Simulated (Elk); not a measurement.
# Collinear magnetic orders of CrBr2 with Elk, part 2 of 2

A self-consistent run ends on one state, which hangs on the start. Several orders of CrBr2 are started in Elk and their energies compared.

Elk 11.2.3 (patched build); PBE with U = 3.50 eV on Cr d; all-electron APW+lo, Dirac cores, scalar-relativistic bands.

So far. Step 2 (Start 1: ferro +): After 29 cycles the largest moment stands at 3.70 μB.

**3. Order 2, typed as antiferro q=(0,1/2,0) +-**

Reversing part of the moments tests the sign of the couplings between them.

The cell is doubled to 6 atoms to hold this order. Its mesh is chosen so that both cells sample the same points.

Input file elk.in:

```
tasks
  0

xctype
  20

rgkmax
  7.0

nempty
  8

swidth
  0.001837

reducebf
  0.6

epsengy
  1e-05

maxscl
  100

lmaxi
  3

spinpol
  .true.

sppath
  './'

avec
  7.07639883738 -3.46019246913 0.00000000000
  14.15279767475 6.92038493825 0.00000000000
  -1.37354176451 0.00000000000 12.21886707662

atoms
  2
  'Cr.in'
  2
  0.0000000000 0.0000000000 0.0000000000   0.000000 0.000000 -0.300000
  0.0000000000 0.5000000000 0.0000000000   0.000000 0.000000 0.300000
  'Br.in'
  4
  0.6457740000 0.3228870000 0.2332280000   0.000000 0.000000 0.000000
  0.6457740000 0.8228870000 0.2332280000   0.000000 0.000000 0.000000
  0.3542260000 0.1771130000 0.7667720000   0.000000 0.000000 0.000000
  0.3542260000 0.6771130000 0.7667720000   0.000000 0.000000 0.000000

ngridk
  10 5 6

dft+u
  1 1
  1 2 0.128623 0.000000
```

Command:

```bash
OMP_NUM_THREADS=4 elk
```

Numbers of over 12 decimals in the logs are rounded to 6 here.

The program printed:

```text
Warning(init1): few empty states an atom for a second variation :    8.000000000
 they are its basis, with spin, DFT+U, afieldc (12 by default), in Hartree-Fock and RDMFT; 30 and more for pressures
Warning(gndstate): forces or DFT+U at lmaxo under 8 : 6
  [figures from our tests cut]: type lmaxo 8 and lmaxapw 10

--- INFO.OUT ---
┌─────────────────────────┐
│ Elk code version 11.2.3 │
└─────────────────────────┘

All units are atomic (Hartree, Bohr, etc.)

┌─────────────────────────────────────────────────┐
│ Ground-state run starting from atomic densities │
└─────────────────────────────────────────────────┘

Lattice vectors :
   7.076398837      -3.460192469       0.000000000
   14.15279767       6.920384938       0.000000000
  -1.373541765       0.000000000       12.21886708

Species : 1 (Cr)
 parameters loaded from : Cr.in
 name : chromium
 nuclear charge    :   -24.00000000
 electronic charge :    24.00000000
 atomic mass :    94783.09202
 muffin-tin radius :    2.379756054
 number of radial points in muffin-tin :    993
 inner part over the whole radius :   0.9882574539E-02
 number on inner part of muffin-tin    :    699
 approximate nuclear radius :   0.6987106690E-04
 number of mesh points to nuclear radius :    328
 atomic positions (lattice), magnetic fields (Cartesian) :
  1 :   0.00000000  0.00000000  0.00000000    0.00000000  0.00000000 -0.30000000
  2 :   0.00000000  0.50000000  0.00000000    0.00000000  0.00000000  0.30000000

Species : 2 (Br)
 parameters loaded from : Br.in
 name : bromine
 nuclear charge    :   -35.00000000
 electronic charge :    35.00000000
 atomic mass :    145656.0816
 muffin-tin radius :    2.379756054
 number of radial points in muffin-tin :    993
 inner part over the whole radius :   0.9958642376E-02
 number on inner part of muffin-tin    :    703
 approximate nuclear radius :   0.7858070945E-04
 number of mesh points to nuclear radius :    344
 atomic positions (lattice), magnetic fields (Cartesian) :
  1 :  -0.35422600  0.32288700  0.23322800    0.00000000  0.00000000  0.00000000
  2 :  -0.35422600 -0.17711300  0.23322800    0.00000000  0.00000000  0.00000000
  3 :   0.35422600  0.17711300 -0.23322800    0.00000000  0.00000000  0.00000000
  4 :   0.35422600 -0.32288700 -0.23322800    0.00000000  0.00000000  0.00000000

Total number of atoms per unit cell :    6
Total muffin-tin volume :    338.7171456
 ratio of muffin-tin to unit cell volume :   0.2830307943

Spin treatment :
 spin-polarised
 global magnetic field (Cartesian) :    0.000000000       0.000000000       0.000000000
 collinear magnetisation in z-direction

Number of Bravais lattice symmetries :    2
Number of crystal symmetries         :    2
Crystal has inversion symmetry
Real symmetric eigensolver will be used

k-point grid :     10     5     6
k-point offset :    0.000000000       0.000000000       0.000000000
k-point set is reduced with full crystal symmetry group
Total number of k-points :      152

Muffin-tin radius times maximum |G+k| :    7.000000000
 using average radius
Maximum |G+k| for APW functions       :    2.941477967
Maximum (1/2)|G+k|²                   :    4.326146314
Maximum |G| for potential and density :    12.00000000
Constant for pseudocharge density :    7
 order of it for each species :   14  14
 order of it for pair densities of each species (exact exchange by exxq0 0: 14) :   10  10
Radial integration step length :    1

G-vector grid sizes :     32    63    48
Number of G-vectors :    34873

Maximum angular momentum used for
 APW functions            :    8
 outer part of muffin-tin :    6
 inner part of muffin-tin :    3

Number of empty states         :     48
Total number of valence states :    194
Total number of core states    :     92

Third-order local-orbitals added for an l without core states : T
Total number of local-orbitals :    126

Exchange-correlation functional :     20     0     0
 Perdew-Burke-Ernzerhof, Phys. Rev. Lett. 77, 3865 (1996)
 gradient requirement :    1
 generalised gradient approximation (GGA)

DFT+U calculation
 fully localised limit (FLL)
 see Phys. Rev. B 52, R5467 (1995)
 species : 1 (Cr), l = 2, U =   0.12862300, J =   0.00000000

Smearing type :    3
 Fermi-Dirac
Smearing width :   0.1837000000E-02
Effective electronic temperature (K) :    580.0787206

Mixing type :    3
 Broyden mixing, J. Phys. A: Math. Gen. 17, L317 (1984)

Kohn-Sham potential initialised from atomic data

┌──────────────────────────────┐
│ Self-consistent loop started │
└──────────────────────────────┘

┌─────────────────┐
│ Loop number : 1 │
└─────────────────┘

Energies :
 Fermi                       :     0.67292644215607E-01
 sum of occupied eigenvalues :     -7314.1784898033
 electron kinetic            :      12809.699378904
 core electron kinetic       :      11670.091736313
 Coulomb                     :     -24872.858521863
 Coulomb potential           :     -19514.496160149
 nuclear-nuclear             :     -1347.1173797894
 electron-nuclear            :     -27562.281503120
 Hartree                     :      4036.5403610463
 Madelung                    :     -15115.610441789
 xc potential                :     -609.10221556919
 xc effective B-field        :    -0.406170
 external B-field            :      0.000000
 exchange                    :     -457.15398562938
 correlation                 :     -8.959634
 DFT+U                       :     0.331024
 electron entropic           :    -0.42991280690204E-03
 total energy                :     -12528.942168418
 (external B-field energy excluded from total)

Density of states at Fermi energy :    29.94347051
 (states/Hartree/unit cell)

Estimated indirect band gap :   0.7036200576E-02
 from k-point 112 to k-point 118
Estimated direct band gap   :   0.9443692804E-02
 at k-point 22

Charges :
 core                        :    92.00000000
 valence                     :    96.00000000
 interstitial                :    9.815179331
 muffin-tins (core leakage)
  species : 1 (Cr)
   atom 1                    :    21.96849670     ( -0.2229967091E-06)
   atom 2                    :    21.96918519     ( -0.2229967091E-06)
  species : 2 (Br)
   atom 1                    :    33.56172418     (  0.2635938355E-04)
   atom 2                    :    33.56184521     (  0.2635938354E-04)
   atom 3                    :    33.56184521     (  0.2635938354E-04)
   atom 4                    :    33.56172418     (  0.2635938355E-04)
 total in muffin-tins        :    178.1848207
 total calculated charge     :    188.0002711
 total charge                :    188.0000000
 error                       :   0.2711075808E-03

Moments :
 interstitial                :  -0.1571482549E-03
 muffin-tins
  species : 1 (Cr)
   atom 1                    :    3.131802935
   atom 2                    :   -3.131986075
  species : 2 (Br)
   atom 1                    :  -0.2181959433E-01
   atom 2                    :   0.2176769266E-01
   atom 3                    :   0.2176769266E-01
   atom 4                    :  -0.2181959433E-01
 total in muffin-tins        :  -0.2869432659E-03
 total moment                :  -0.4440915207E-03

[... earlier loops left out ...]

┌──────────────────┐
│ Loop number : 23 │
└──────────────────┘

Energies :
 Fermi                       :     0.88715740969882E-01
 sum of occupied eigenvalues :     -7297.5328612693
 electron kinetic            :      12816.267981728
 core electron kinetic       :      11668.818387897
 Coulomb                     :     -24878.125601001
 Coulomb potential           :     -19506.416927397
 nuclear-nuclear             :     -1347.1173797894
 electron-nuclear            :     -27580.713384727
 Hartree                     :      4049.7051635149
 Madelung                    :     -15124.917137303
 xc potential                :     -606.83737542330
 xc effective B-field        :    -0.546539
 external B-field            :      0.000000
 exchange                    :     -458.00348243587
 correlation                 :     -8.958233
 DFT+U                       :     0.426502
 electron entropic           :    -0.44428275781409E-11
 total energy                :     -12528.392832575
 (external B-field energy excluded from total)

Density of states at Fermi energy :   0.5399020826E-07
 (states/Hartree/unit cell)

Estimated indirect band gap :   0.8381868966E-01
 from k-point 148 to k-point 118
Estimated direct band gap   :   0.8683247848E-01
 at k-point 118

Charges :
 core                        :    92.00000000
 valence                     :    96.00000000
 interstitial                :    9.213869235
 muffin-tins (core leakage)
  species : 1 (Cr)
   atom 1                    :    22.43427686     ( -0.2229973344E-06)
   atom 2                    :    22.43427704     ( -0.2229970253E-06)
  species : 2 (Br)
   atom 1                    :    33.47939415     (  0.2647025336E-04)
   atom 2                    :    33.47939428     (  0.2647025371E-04)
   atom 3                    :    33.47939428     (  0.2647025371E-04)
   atom 4                    :    33.47939415     (  0.2647025336E-04)
 total in muffin-tins        :    178.7861308
 total calculated charge     :    188.0007236
 total charge                :    188.0000000
 error                       :   0.7235500244E-03

Moments :
 interstitial                :   0.3299140223E-05
 muffin-tins
  species : 1 (Cr)
   atom 1                    :    3.688027260
   atom 2                    :   -3.688029014
  species : 2 (Br)
   atom 1                    :  -0.1014988158E-01
   atom 2                    :   0.1014910713E-01
   atom 3                    :   0.1014910713E-01
   atom 4                    :  -0.1014988158E-01
 total in muffin-tins        :  -0.3302147600E-05
 total moment                :  -0.3007376833E-08

┌──────────────────────────────┐
│ Self-consistent loop stopped │
└──────────────────────────────┘

Warning : forces or DFT+U at lmaxo under 8 : 6

Wrote STATE.OUT
```

The job ended after 46 min (4 threads of Arm Neoverse V1, shared host; peak memory 0.78 GiB; 2.8 h of CPU time).

Spin moment in the muffin-tin sphere by atom:

```csv
atom,spin moment in the muffin-tin sphere (μB)
Cr1,3.69
Cr2,-3.69
Br3,-0.01
Br4,0.01
Br5,0.01
Br6,-0.01
```

Read from the output:

| Quantity | Value |
| --- | --- |
| density of states at the Fermi level | 1.98e-9 states/eV/cell |
| moment between the spheres | 0 μB |
| magnetization | 0 μB |
| final state | antiferromagnetic |

It lies 12.4 meV a seeded atom under the first start, and its largest moment is 3.69 μB against 3.70 μB.

**4. Run 3 (no spin polarisation)**

A run without seeds gives the energy of the state without moments.

Input file elk.in:

```
tasks
  0

xctype
  20

rgkmax
  7.0

nempty
  8

swidth
  0.001837

epsengy
  1e-05

maxscl
  100

lmaxi
  3

sppath
  './'

avec
  7.07639883738 -3.46019246913 0.00000000000
  7.07639883738 3.46019246913 0.00000000000
  -1.37354176451 0.00000000000 12.21886707662

atoms
  2
  'Cr.in'
  1
  0.0000000000 0.0000000000 0.0000000000   0.000000 0.000000 0.000000
  'Br.in'
  2
  0.6457740000 0.6457740000 0.2332280000   0.000000 0.000000 0.000000
  0.3542260000 0.3542260000 0.7667720000   0.000000 0.000000 0.000000

ngridk
  10 10 6

dft+u
  1 1
  1 2 0.128623 0.000000
```

Command:

```bash
OMP_NUM_THREADS=4 elk
```

The program printed:

```text
Warning(init1): few empty states an atom for a second variation :    8.000000000
 they are its basis, with spin, DFT+U, afieldc (12 by default), in Hartree-Fock and RDMFT; 30 and more for pressures
Warning(gndstate): failed to reach self-consistency after 100 loops
Warning(gndstate): forces or DFT+U at lmaxo under 8 : 6
  [figures from our tests cut]: type lmaxo 8 and lmaxapw 10

--- INFO.OUT ---
┌─────────────────────────┐
│ Elk code version 11.2.3 │
└─────────────────────────┘

All units are atomic (Hartree, Bohr, etc.)

[...]
interstitial                :    4.654843703
 muffin-tins (core leakage)
  species : 1 (Cr)
   atom 1                    :    22.40991537     ( -0.2229979597E-06)
  species : 2 (Br)
   atom 1                    :    33.46762046     (  0.2642485022E-04)
   atom 2                    :    33.46762046     (  0.2642485022E-04)
 total in muffin-tins        :    89.34515630
 total calculated charge     :    94.00006332
 total charge                :    94.00000000
[...]
┌──────────────────────────────┐
│ Self-consistent loop stopped │
└──────────────────────────────┘

Warning : forces or DFT+U at lmaxo under 8 : 6

Wrote STATE.OUT

[key lines of the parts left out:]
total energy                :     -6264.0790157255
```

Run time: 12 min. Hardware: 4 threads; peak memory 0.25 GiB.

The run stopped without converging, so none of its numbers is a property of the system.

A smaller mixing step or another start is the usual next try.

After 100 loops the RMS change of the potential stands at 8e-04 Ha, and it does not fall steadily.

**5. Energies of the orders**

These are free energies at a smearing of 0.05 eV, so its entropy term is in the differences. They are divided by the number of seeded atoms, so that cells of unlike size compare. Wavevectors q in the names are fractions of the reciprocal vectors of the first run's cell.

Orders:

```csv
start,final state,typed order kept,energy over the lowest (meV a seeded atom),largest sphere moment (μB),net moment (μB a primitive cell),DOS at the Fermi level (states/eV a primitive cell),mesh matched,CPU time (s)
ferro +,ferromagnetic,yes,12.4,3.704,4,0,yes,3216
"antiferro q=(0,1/2,0) +-",antiferromagnetic,yes,0,3.688,0,0,yes,10158
```

**6. Summary of results**

```yaml
lowest_state_found: antiferromagnetic (typed antiferro q=(0,1/2,0) +-)
largest_site_moment: 3.69 μB
next_state: ferromagnetic, 12.4 meV a seeded atom higher
```

The lowest state found is antiferromagnetic, reached from the start antiferro q=(0,1/2,0) +-, with moments up to 3.69 μB. The next state costs 12 meV a seeded atom. 1 start gave no converged result and is missing from the ranking; the run without spin is the one. This is the lowest of 2 finished starts, no proof of the ground state. With a GGA and lmaxo under 10 this build's totals carry angular errors that reach some ten meV an atom in oxides, so smaller differences are in doubt.

[Logs and program files are shortened in this print: banners, set-up blocks, solver, clock and traceback lines can be left out without a mark of their own.]

[Logs are printed without paths, hosts, clocks, repeated set-up lines and the standing remarks that a program may print on its own settings, such as how far it seeks lower states.]

[Hosts, paths, dates, database ids (printed as entryN), source tags and the programs' standing remarks are cut or masked in the printed files.]

[Where a cell is said to come from a database of computed structures, the database is the Materials Project.]
